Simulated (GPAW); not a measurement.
Consider Cu2O (Cuprite, Pn-3m).

```xyz
6
Lattice="4.2600 0.0000 0.0000 0.0000 4.2600 0.0000 0.0000 0.0000 4.2600" Properties=species:S:1:pos:R:3 pbc="T T T"
Cu    3.1950    1.0650    3.1950
Cu    3.1950    3.1950    1.0650
Cu    1.0650    3.1950    3.1950
Cu    1.0650    1.0650    1.0650
O     2.1300    2.1300    2.1300
O     0.0000    0.0000    0.0000
```

Absorber: atom 5, with 4 Cu at 1.84 Å (tetrahedral, site symmetry -43m). Method: GPAW, PBE + U (Cu 5 eV), full core hole (charged cell), 12-atom cell with 6.0 Å between holes, 6×6×6 k points, dipole transitions, Gaussian full width 0.9 eV up to 4 eV, rising linearly to 3.5 eV at 25 eV.

The database entry behind the starting cell differs from later determinations by our own check (0.1 to 0.3 % short, probably kX units), so it need not match the best structure at ambient conditions.

Question: Predict the near-edge structure at the O K edge.

Main maxima up to 24 eV above the zero (height): 2.5 eV (2.82), 8.0 eV (0.83), 12.5 eV (1.51) and 22.6 eV (0.86). A K edge sees empty p states on the absorber. The total-energy difference plus the lowest empty eigenvalue puts the zero at 529.87 eV. The functional and the charged cell's background leave an error of a few eV in such absolute values.

The O K spectrum (energy from the lowest empty level; intensity scaled to a mean of 1 over the first 20 eV):

```csv
E (eV),intensity
-2.00,0.00
-1.25,0.00
-0.50,0.00
0.25,0.07
1.00,0.52
1.75,1.91
2.50,2.82
3.25,1.97
4.00,0.79
4.75,0.76
5.50,0.60
6.25,0.49
7.00,0.60
7.75,0.80
8.50,0.79
9.25,0.75
10.00,0.83
10.75,1.01
11.50,1.30
12.25,1.49
13.00,1.45
13.75,1.29
14.50,1.17
15.25,1.05
16.00,0.91
16.75,0.76
17.50,0.66
18.25,0.62
19.00,0.62
19.75,0.66
20.50,0.71
21.25,0.78
22.00,0.84
22.75,0.86
23.50,0.81
24.25,0.72
25.00,0.62
25.75,0.55
26.50,0.54
27.25,0.60
28.00,0.72
28.75,0.88
29.50,1.01
30.25,1.08
31.00,1.09
31.75,1.03
```

The hole lies in one spin channel, while the script sums the empty states of both and takes the lower zero; where the two channels are split, this blurs and shifts the curve. The starting moments shrank to 0.00 μB or less, so this is hardly a magnetic state. The holes are only 6.0 Å apart, so the shape is probably not converged with cell size; no larger cell was run here. The mesh is coarse (0.25 Å⁻¹ between points), so small maxima may be mesh ripples. The structure is a published determination, not relaxed.

What the underlying runs cost (GPAW, PBE+U, spin-polarised, Cu2O, cutoff 500 eV), all on 4 MPI ranks of Arm Neoverse V1, shared host:

| run | atoms | k-mesh | spectrum's k-mesh | empty bands | core hole | wall time |
| --- | --- | --- | --- | --- | --- | --- |
| SCF | 6 | 6×6×6 | – | – | – | 42 s |
| core-level spectrum | 12 | 4×4×4 | 6×6×6 | 95 | FCH | 5.3 min |

[Banner, clock and machine lines of the logs are left out without a mark of their own.]

[Logs are printed without paths, hosts, clocks, repeated set-up lines and the standing remarks that a program may print on its own settings, such as how far it seeks lower states.]

[Hosts, paths, dates, database ids (printed as entryN), source tags and the programs' standing remarks are cut or masked in the printed files.]

[Lists of maxima count a maximum above −3 eV only where it reaches 4 % of the highest in the window and stands out from its surroundings by 2 % of it (1.5 % where it reaches 55 %); shoulders and weaker maxima are passed over, and of the rest the first, up to two pre-edge ones and the few strongest are named.]
